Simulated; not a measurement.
## ZrVF6: which magnetic order is lowest

A self-consistent run ends on one state, which hangs on the start. Several orders of ZrVF6 are therefore started and their energies compared.

Method: LDA with U = 2.56 eV on V d; plane-wave spin-polarised DFT, collinear, default PAW files, self-consistent single point.

Most raw output is cut from this account.

### Step 1. The structure

Symmetry: Fm-3m, No. 225, cubic system. The conventional cell has a = 8.121 Å, b = 8.121 Å, c = 8.121 Å, α = 90.00°, β = 90.00°, γ = 90.00°. Zr has 6 F at 2.00 Å nearest. V has 6 F at 2.06 Å nearest. F has 1 Zr at 2.00 Å and 1 V at 2.06 Å nearest. Farther neighbours and most contacts between anions are not listed.

### Step 2. Run 1 (ferro +)

The density is converged from the given moments; the state reached depends on that start.

All moments start parallel, the simplest order.

The input, input.yaml:

```yaml
crystal:
  lattice:
    - [0.0, 4.0605, 4.0605]
    - [4.0605, 0.0, 4.0605]
    - [4.0605, 4.0605, 0.0]
  atoms:
    - { symbol: Zr, position: [0.0, 0.0, 0.0] }
    - { symbol: V, position: [0.5, 0.5, 0.5], spin: 2.0 }
    - { symbol: F, position: [0.24575, 0.75425, 0.24575] }
    - { symbol: F, position: [0.24575, 0.75425, 0.75425] }
    - { symbol: F, position: [0.75425, 0.24575, 0.75425] }
    - { symbol: F, position: [0.75425, 0.24575, 0.24575] }
    - { symbol: F, position: [0.24575, 0.24575, 0.75425] }
    - { symbol: F, position: [0.75425, 0.75425, 0.24575] }
magnetization:
  spin_polarized: true
kpoints:
  mp_grid: { grid: [6, 6, 6] }
hamiltonian:
  xc: lda
  hubbard:
    sites: [{ species: V, l: d, u_eff: 2.56 }]
    projectors: ortho-atomic
scf:
  occupations: { method: fermi_dirac, width: 0.05 }
checkpoint:
  write: ground.run
  compress: false
  write_wavefunctions: false
  write_every: 100000
output:
  write_density: true
  write_potential: true
  elf: true
  volumetric_format: npy
```

Started as:

```bash
dft run input.yaml --threads 4 --pin off --max-ram 8192MiB --backend cpu --events-out ev --progress --plain --runs-dir out
```

It took 5.2 s on 4 threads of Arm Neoverse V1, shared host; peak memory 0.61 GiB; 19 s of CPU time.

Site moment by atom:

| atom | site moment (μB) |
| --- | --- |
| Zr1 | 0.03 |
| V2 | 2.21 |
| F3 | 0.00 |
| F4 | 0.00 |
| F5 | 0.00 |
| F6 | 0.00 |
| F7 | 0.00 |
| F8 | 0.00 |

The run ends ferromagnetic, with moments up to 2.21 μB.

Spin density in the ac plane of the conventional cell at fractional y = 0.000, with atoms of Zr and V and F within 0.2 Å of it.

Values in e/Å³, 12 rows by 16 columns, each cell a mean:
```
0.0 0.0 0.0 0.0 0.0 0.0 0.1 1.0 1.2 0.3 0.0 0.0 0.0 0.0 0.0 0.0
0.0 0.0 0.0 0.0 0.0 0.0 0.0 0.0 0.0 0.0 0.0 0.0 0.0 0.0 0.0 0.0
0.0 0.0 0.0 0.0 0.0 0.0 0.0 0.0 0.0 0.0 0.0 0.0 0.0 0.0 0.0 0.0
0.0 0.0 0.0 0.0 0.0 0.0 0.0 0.0 0.0 0.0 0.0 0.0 0.0 0.0 0.0 0.0
0.1 0.1 0.0 0.0 0.0 0.0 0.0 0.0 0.0 0.0 0.0 0.0 0.0 0.0 0.1 0.1
1.9 0.3 0.0 0.0 0.0 0.0 0.0 0.0 0.0 0.0 0.0 0.0 0.0 0.0 0.1 1.4
1.2 0.3 0.0 0.0 0.0 0.0 0.0 0.0 0.0 0.0 0.0 0.0 0.0 0.0 0.1 1.0
0.0 0.0 0.0 0.0 0.0 0.0 0.0 0.0 0.0 0.0 0.0 0.0 0.0 0.0 0.0 0.0
0.0 0.0 0.0 0.0 0.0 0.0 0.0 0.0 0.0 0.0 0.0 0.0 0.0 0.0 0.0 0.0
0.0 0.0 0.0 0.0 0.0 0.0 0.0 0.0 0.0 0.0 0.0 0.0 0.0 0.0 0.0 0.0
0.0 0.0 0.0 0.0 0.0 0.0 0.1 0.1 0.1 0.1 0.0 0.0 0.0 0.0 0.0 0.0
0.0 0.0 0.0 0.0 0.0 0.0 0.1 1.4 1.9 0.3 0.0 0.0 0.0 0.0 0.0 0.0
```
Columns run along a (8.1 Å), rows up along c (8.1 Å), edges of the conventional cell, whose origin can differ from the input's. Atoms in or near the plane, at fractional coordinates: Zr at (0.00, 0.00), Zr at (0.50, 0.50), V at (0.50, 0.00), V at (0.00, 0.50), F at (0.75, 0.00), F at (0.25, 0.50), F at (0.25, 0.00), F at (0.75, 0.50), F at (0.00, 0.25), F at (0.50, 0.75), F at (0.50, 0.25), F at (0.00, 0.75).

Valence density in the ac plane of the conventional cell at fractional y = 0.000, with atoms of Zr and V and F within 0.2 Å of it. It is the smooth field of the valence electrons, not physical close to the nuclei.

Values in e/Å³, 12 rows by 16 columns, each cell a mean:
```
 3  2  1  4  5  1  1  5  7  1  0  3  5  1  1  3
 1  0  0  0  0  0  0  0  1  0  0  0  0  0  0  1
 8  1  0  0  0  0  0  5  7  1  0  0  0  0  1  5
 4  1  0  0  0  0  0  4  6  1  0  0  0  0  0  3
 1  0  0  0  0  0  0  1  1  0  0  0  0  0  0  1
10  2  1  5  8  2  1  4  4  2  1  6  7  1  1  7
 7  1  0  3  5  1  1  3  3  2  1  4  5  1  1  5
 1  0  0  0  0  0  0  1  1  0  0  0  0  0  0  0
 7  1  0  0  0  0  1  5  8  1  0  0  0  0  0  5
 6  1  0  0  0  0  0  3  4  1  0  0  0  0  0  4
 1  0  0  0  0  0  0  1  1  0  0  0  0  0  0  1
 4  2  1  6  7  1  1  7 10  2  1  5  8  2  1  4
```
Columns run along a (8.1 Å), rows up along c (8.1 Å), edges of the conventional cell, whose origin can differ from the input's. Atoms in or near the plane, at fractional coordinates: Zr at (0.00, 0.00), Zr at (0.50, 0.50), V at (0.50, 0.00), V at (0.00, 0.50), F at (0.75, 0.00), F at (0.25, 0.50), F at (0.25, 0.00), F at (0.75, 0.50), F at (0.00, 0.25), F at (0.50, 0.75), F at (0.50, 0.25), F at (0.00, 0.75).

ELF in the ac plane of the conventional cell at fractional y = 0.000, with atoms of Zr and V and F within 0.2 Å of it. It is the smooth field of the valence electrons, not physical close to the nuclei.

Ten even steps from '0' (0.00) to '9' (0.78), each cell a mean:
```
69649899328995179897397
98338997225564159995269
43114663011111015652023
76410110036774101110257
89830000279999410001599
79840000499789610001698
99720000389899510001599
76300110146775201110157
11103664113432025641011
55227998338996259994145
98239989469679379897169
98249879478269478797159
87238999359898369996158
22115886125763148973122
43101341013443113420023
98510000169998400000379
89830000489789610001699
79830000389899610001698
99610000158997300000489
43101331013432002431134
65216885112222137884136
89539998327885169996389
38649789428995179787496
```
Columns run along a (8.1 Å), rows up along c (8.1 Å), edges of the conventional cell, whose origin can differ from the input's. Atoms in or near the plane, at fractional coordinates: Zr at (0.00, 0.00), Zr at (0.50, 0.50), V at (0.50, 0.00), V at (0.00, 0.50), F at (0.75, 0.00), F at (0.25, 0.50), F at (0.25, 0.00), F at (0.75, 0.50), F at (0.00, 0.25), F at (0.50, 0.75), F at (0.50, 0.25), F at (0.00, 0.75).

### Step 3. Start 2: antiferro q=(0,1/2,1/2) +−

Wavevectors q are in fractions of the reciprocal vectors of the first cell as typed.

Now an order with opposed moments, at the same cutoff and smearing.

The shells start from the occupation matrices of the lowest run so far, in the hope that the orders share one orbital state.

This order needs a doubled cell of 16 atoms.

The input, input.yaml:

```yaml
crystal:
  lattice:
    - [0.0, 4.0605, 4.0605]
    - [8.121, 0.0, 8.121]
    - [8.121, 4.0605, 4.0605]
  atoms:
    - { symbol: Zr, position: [0.0, 0.0, 0.0] }
    - { symbol: Zr, position: [0.0, 0.5, 0.0] }
    - { symbol: V, position: [0.5, 0.0, 0.5], spin: 2.0 }
    - { symbol: V, position: [0.5, 0.5, 0.5], spin: -2.0 }
    - { symbol: F, position: [0.24575, 0.25425, 0.24575] }
    - { symbol: F, position: [0.24575, 0.75425, 0.24575] }
    - { symbol: F, position: [0.24575, 0.0, 0.75425] }
    - { symbol: F, position: [0.24575, 0.5, 0.75425] }
    - { symbol: F, position: [0.75425, 0.74575, 0.75425] }
    - { symbol: F, position: [0.75425, 0.24575, 0.75425] }
    - { symbol: F, position: [0.75425, 0.0, 0.24575] }
    - { symbol: F, position: [0.75425, 0.5, 0.24575] }
    - { symbol: F, position: [0.24575, 0.74575, 0.75425] }
    - { symbol: F, position: [0.24575, 0.24575, 0.75425] }
    - { symbol: F, position: [0.75425, 0.25425, 0.24575] }
    - { symbol: F, position: [0.75425, 0.75425, 0.24575] }
magnetization:
  spin_polarized: true
kpoints:
  mp_grid: { grid: [6, 3, 6] }
hamiltonian:
  xc: lda
  hubbard:
    occupation_matrices:
      a1_more:
        matrix:
          - [0.1177, 0.0, 0.0, 0.0, 0.0]
          - [0.0, 0.9835, 0.0, 0.0, 0.0]
          - [0.0, 0.0, 0.9835, 0.0, 0.0]
          - [0.0, 0.0, 0.0, 0.1177, 0.0]
          - [0.0, 0.0, 0.0, 0.0, 0.9835]
      a1_less:
        matrix:
          - [0.0968, 0.0, 0.0, 0.0, 0.0]
          - [0.0, 0.0332, 0.0, 0.0, 0.0]
          - [0.0, 0.0, 0.0332, 0.0, 0.0]
          - [0.0, 0.0, 0.0, 0.0968, 0.0]
          - [0.0, 0.0, 0.0, 0.0, 0.0332]
    sites:
      - { site: 2, l: d, u_eff: 2.56, starting_ns: [{ spin: up, occupation_matrix: a1_more }, { spin: down, occupation_matrix: a1_less }] }
      - { site: 3, l: d, u_eff: 2.56, starting_ns: [{ spin: up, occupation_matrix: a1_less }, { spin: down, occupation_matrix: a1_more }] }
    projectors: ortho-atomic
scf:
  occupations: { method: fermi_dirac, width: 0.05 }
  lower_state_search: "off"
checkpoint:
  write: ground.run
  compress: false
  write_wavefunctions: false
  write_every: 100000
```

Wall time 10 s (4 threads); peak memory 1.3 GiB.

Site moment by atom:

| atom | site moment (μB) |
| --- | --- |
| Zr1 | -0.01 |
| Zr2 | 0.01 |
| V3 | 2.21 |
| V4 | -2.21 |
| F5 | 0.00 |
| F6 | 0.00 |
| F7 | 0.00 |
| F8 | 0.00 |
| F9 | 0.00 |
| F10 | 0.00 |
| F11 | 0.00 |
| F12 | 0.00 |
| F13 | 0.00 |
| F14 | 0.00 |
| F15 | 0.00 |
| F16 | 0.00 |

The run ends antiferromagnetic, with moments up to 2.21 μB, 0.672 meV an atom below the first run in free energy.

### Step 4. Order 3, typed as antiferro q=(0,0,1/2) +−

The shells start from the occupation matrices of the lowest run so far, in the hope that the orders share one orbital state.

This order needs a doubled cell of 16 atoms.

This run holds the same structure in another cell (b 11.485 → 5.742 Å, c 9.946 → 11.485 Å, α 30.0 → 60.0°, β 54.7 → 60.0°).

The input, input.yaml:

```yaml
crystal:
  lattice:
    - [0.0, 4.0605, 4.0605]
    - [4.0605, 0.0, 4.0605]
    - [8.121, 8.121, 0.0]
  atoms:
    - { symbol: Zr, position: [0.0, 0.0, 0.0] }
    - { symbol: Zr, position: [0.0, 0.0, 0.5] }
    - { symbol: V, position: [0.5, 0.5, 0.25], spin: 2.0 }
    - { symbol: V, position: [0.5, 0.5, 0.75], spin: -2.0 }
    - { symbol: F, position: [0.24575, 0.75425, 0.122875] }
    - { symbol: F, position: [0.24575, 0.75425, 0.622875] }
    - { symbol: F, position: [0.24575, 0.75425, 0.377125] }
    - { symbol: F, position: [0.24575, 0.75425, 0.877125] }
    - { symbol: F, position: [0.75425, 0.24575, 0.377125] }
    - { symbol: F, position: [0.75425, 0.24575, 0.877125] }
    - { symbol: F, position: [0.75425, 0.24575, 0.122875] }
    - { symbol: F, position: [0.75425, 0.24575, 0.622875] }
    - { symbol: F, position: [0.24575, 0.24575, 0.377125] }
    - { symbol: F, position: [0.24575, 0.24575, 0.877125] }
    - { symbol: F, position: [0.75425, 0.75425, 0.122875] }
    - { symbol: F, position: [0.75425, 0.75425, 0.622875] }
magnetization:
  spin_polarized: true
kpoints:
  mp_grid: { grid: [6, 6, 3] }
hamiltonian:
  xc: lda
  hubbard:
    occupation_matrices:
      a1_more:
        matrix:
          - [0.1179, 0.0, 0.0, 0.0, 0.0]
          - [0.0, 0.9821, 0.0, 0.0, 0.0]
          - [0.0, 0.0, 0.9838, 0.0, 0.0]
          - [0.0, 0.0, 0.0, 0.1179, 0.0]
          - [0.0, 0.0, 0.0, 0.0, 0.9821]
      a1_less:
        matrix:
          - [0.0969, 0.0, 0.0, 0.0, 0.0]
          - [0.0, 0.0338, 0.0, 0.0, 0.0]
          - [0.0, 0.0, 0.0333, 0.0, 0.0]
          - [0.0, 0.0, 0.0, 0.0969, 0.0]
          - [0.0, 0.0, 0.0, 0.0, 0.0338]
    sites:
      - { site: 2, l: d, u_eff: 2.56, starting_ns: [{ spin: up, occupation_matrix: a1_more }, { spin: down, occupation_matrix: a1_less }] }
      - { site: 3, l: d, u_eff: 2.56, starting_ns: [{ spin: up, occupation_matrix: a1_less }, { spin: down, occupation_matrix: a1_more }] }
    projectors: ortho-atomic
scf:
  occupations: { method: fermi_dirac, width: 0.05 }
  lower_state_search: "off"
checkpoint:
  write: ground.run
  compress: false
  write_wavefunctions: false
  write_every: 100000
```

Elapsed: 17 s, on 4 threads; peak memory 1.7 GiB.

Site moment by atom:

| atom | site moment (μB) |
| --- | --- |
| Zr1 | 0.00 |
| Zr2 | 0.00 |
| V3 | 2.21 |
| V4 | -2.21 |
| F5 | 0.00 |
| F6 | 0.00 |
| F7 | 0.00 |
| F8 | 0.00 |
| F9 | 0.00 |
| F10 | 0.00 |
| F11 | 0.00 |
| F12 | 0.00 |
| F13 | 0.00 |
| F14 | 0.00 |
| F15 | 0.00 |
| F16 | 0.00 |

The run ends antiferromagnetic, with moments up to 2.21 μB, 0.646 meV an atom below the first run in free energy.

### Step 5. Run 4 (ferro +)

The same order again, its shells started from the orbital state of the lowest run.

The input, input.yaml:

```yaml
crystal:
  lattice:
    - [0.0, 4.0605, 4.0605]
    - [4.0605, 0.0, 4.0605]
    - [4.0605, 4.0605, 0.0]
  atoms:
    - { symbol: Zr, position: [0.0, 0.0, 0.0] }
    - { symbol: V, position: [0.5, 0.5, 0.5], spin: 2.0 }
    - { symbol: F, position: [0.24575, 0.75425, 0.24575] }
    - { symbol: F, position: [0.24575, 0.75425, 0.75425] }
    - { symbol: F, position: [0.75425, 0.24575, 0.75425] }
    - { symbol: F, position: [0.75425, 0.24575, 0.24575] }
    - { symbol: F, position: [0.24575, 0.24575, 0.75425] }
    - { symbol: F, position: [0.75425, 0.75425, 0.24575] }
magnetization:
  spin_polarized: true
kpoints:
  mp_grid: { grid: [6, 6, 6] }
hamiltonian:
  xc: lda
  hubbard:
    occupation_matrices:
      a1_more:
        matrix:
          - [0.1179, 0.0, 0.0, 0.0, 0.0]
          - [0.0, 0.9821, 0.0, 0.0, 0.0]
          - [0.0, 0.0, 0.9838, 0.0, 0.0]
          - [0.0, 0.0, 0.0, 0.1179, 0.0]
          - [0.0, 0.0, 0.0, 0.0, 0.9821]
      a1_less:
        matrix:
          - [0.0969, 0.0, 0.0, 0.0, 0.0]
          - [0.0, 0.0338, 0.0, 0.0, 0.0]
          - [0.0, 0.0, 0.0333, 0.0, 0.0]
          - [0.0, 0.0, 0.0, 0.0969, 0.0]
          - [0.0, 0.0, 0.0, 0.0, 0.0338]
    sites:
      - { site: 1, l: d, u_eff: 2.56, starting_ns: [{ spin: up, occupation_matrix: a1_more }, { spin: down, occupation_matrix: a1_less }] }
    projectors: ortho-atomic
scf:
  occupations: { method: fermi_dirac, width: 0.05 }
  lower_state_search: "off"
checkpoint:
  write: ground.run
  compress: false
  write_wavefunctions: false
  write_every: 100000
```

It took 6 s on 4 threads; peak memory 0.66 GiB.

The run ends ferromagnetic, with moments up to 2.21 μB.

It ends on the same state as the earlier run of this order.

### Step 6. Ranking

Lowest of the starts tried; no proof of the ground state. Ranking, by row:

| typed order | final state | order kept | energy over the lowest (meV an atom) | energy (meV a magnetic atom) | largest moment (μB) | net moment (μB a cell) | atoms |
| --- | --- | --- | --- | --- | --- | --- | --- |
| antiferro q=(0,1/2,1/2) +- | antiferromagnetic | yes | 0 | 0 | 2.207 | 0 | 16 |
| antiferro q=(0,0,1/2) +- | antiferromagnetic | yes | 0.026 | 0.207 | 2.207 | 0 | 16 |
| ferro + | ferromagnetic | yes | 0.672 | 5.373 | 2.209 | 3 | 8 |

### Step 7. Check by the couplings

Couplings from a run on the lowest state (constrained moments), for some of the shells:

| pair | distance (Å) | mean J (meV) | range within the shell (meV) |
| --- | --- | --- | --- |
| V–V | 5.74 | -0.337 | 0.015 |
| V–V | 8.12 | -0.0930 | 0 |

With E = −Σ J e·e over ordered pairs, summed pair by pair out to 9.95 Å, the orders cost (meV a magnetic atom):

| typed order | self-consistent | from the couplings |
| --- | --- | --- |
| antiferro q=(0,1/2,1/2) +- | 0.0 | 0.0 |
| antiferro q=(0,0,1/2) +- | 0.2 | 0.2 |
| ferro + | 5.4 | 5.3 |

### Step 8. Outcome

- lowest state found: antiferromagnetic (typed antiferro q=(0,1/2,1/2) +−)
- largest site moment in that state: 2.21 μB
- net moment a cell in that state: 0 μB
- next state: antiferromagnetic, 0.207 meV a magnetic atom higher

Of the runs that finished, the antiferromagnetic state from the start «antiferro q=(0,1/2,1/2) +−» lies lowest, with moments up to 2.21 μB, 0.21 meV a magnetic atom below the next, another antiferromagnetic state. The two lowest states lie so close that the mesh, the functional or spin–orbit coupling could swap them. The moments on V change by no more than 1 % between the orders, so they keep their size. A coupling run on the lowest state with moments reads a negative rotation (-0.77 meV a cell at q = (-0.50, 0.33, -0.17) of its cell, a point of a coarse mesh), so another order, collinear or not, may lie lower; for orders in the ranking the self-consistent energies outweigh this reading. The couplings rank the orders as the self-consistent runs do; the largest miss is 0.0585 meV, on an order at 5.37 meV.

What this leaves open: Only the starts of this study were tried; further patterns, canted and longer-period orders are not in the ranking. The cell is a database entry; whether it is the phase that this substance takes at low temperature was not checked, so the results belong to this structure alone. The program's own search for lower states was off in the run that this rests on.

[Logs and program files are shortened in this print: banners, set-up blocks, solver, clock and traceback lines can be left out without a mark of their own.]

[Logs are printed without paths, hosts, clocks, repeated set-up lines and the standing remarks that a program may print on its own settings, such as how far it seeks lower states.]

[Hosts, paths, dates, database ids (printed as entryN), source tags and the programs' standing remarks are cut or masked in the printed files.]

[Where a cell is said to come from a database of computed structures, the database is the Materials Project.]
